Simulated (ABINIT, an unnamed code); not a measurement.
Two runs on MgTe (F-43m).

It takes space group F-43m (No. 216, cubic). Conventional cell: a = 6.464 Å, b = 6.464 Å, c = 6.464 Å, α = 90.00°, β = 90.00°, γ = 90.00°. Nearest to Mg lie 4 Te at 2.80 Å. Nearest to Te lie 4 Mg at 2.80 Å. Farther neighbours and most contacts between anions are not listed.

```cif
data_structure
_symmetry_space_group_name_H-M 'P 1'
_symmetry_Int_Tables_number 1
_cell_length_a 4.5707
_cell_length_b 4.5707
_cell_length_c 4.5707
_cell_angle_alpha 60.000
_cell_angle_beta 60.000
_cell_angle_gamma 60.000
_cell_volume 67.52
loop_
_atom_site_label
_atom_site_type_symbol
_atom_site_fract_x
_atom_site_fract_y
_atom_site_fract_z
_atom_site_occupancy
Mg1 Mg 0.00000 0.00000 0.00000 1
Te2 Te 0.75000 0.75000 0.75000 1
```

The cell and positions are those that the Materials Project relaxed with its own functionals (PBE, PBE+U or r2SCAN), kept fixed. Spin-orbit coupling is left out unless a run names it.

The first (ABINIT, G0W0 on LDA, norm-conserving files, 4×4×4 mesh, 57 bands, screening to 114.3 eV, Godby-Needs plasmon pole) moved the gap on the mesh from 2.18 eV to 3.74 eV.

Q: What gap does the second give (ABINIT, G0W0 on LDA, norm-conserving files, 4×4×4 mesh, 57 bands, screening to 114.3 eV, Hybertsen-Louie plasmon pole)?

3.79 eV, that is +0.04 eV from the first. These two treatments agree here; that need not hold for other pole counts or grids.

In the G0W0 run levels were corrected at 1 k point alone, so a gap called «on the mesh» is the least over those, and an edge elsewhere would be missed.

The norm-conserving file of at least one element keeps a d shell over frozen s and p shells of the same row. Exchange with those shells is missing from the self-energy, an error of 0.3 to 0.9 eV in cases checked, whose sign depends on which edge lies on those atoms.

Measured cost of this study's runs, whether or not they are used above (ABINIT, LDA, MgTe, 2 atoms, cutoff 38 Ha), all on 4 MPI ranks of Arm Neoverse V2, shared host:

| run | k-mesh | bands | screening cutoff | frequencies | runs | wall time |
| --- | --- | --- | --- | --- | --- | --- |
| SCF | 6×6×6 | – | – | – | 1 | 10 s |
| states at fixed density | 4×4×4 | 134 | – | – | 1 | 31 s |
| screening | 4×4×4 | 57 | 4.2 Ha | plasmon pole | 1 | 12 s |
| G0W0 self-energy | 4×4×4 | 57 | 4.2 Ha | plasmon pole | 2 | 3.6 s each |

Each time is that of one step. Some steps read the files of earlier runs, which need not all be listed here.

[Paths, hosts, dates, memory and timing lines, banners, echoed tables and standing remarks are left out of the program output.]

[Logs are printed without paths, hosts, clocks, repeated set-up lines and the standing remarks that a program may print on its own settings, such as how far it seeks lower states.]

[Runs of the session that timed out or met a known fault of the program may be left out.]

[Hosts, paths, dates, database ids (printed as entryN), source tags and the programs' standing remarks are cut or masked in the printed files.]

[G0W0 gaps are taken among the corrected bands and points alone; a level outside them can change the order at an edge.]

[Where the unnamed code stands beside ABINIT at settings called matched, ABINIT's density can come from a denser mesh and the files from another edition; pairs whose starting gaps differed by over 0.03 eV were left out, so agreement reads better than it is.]
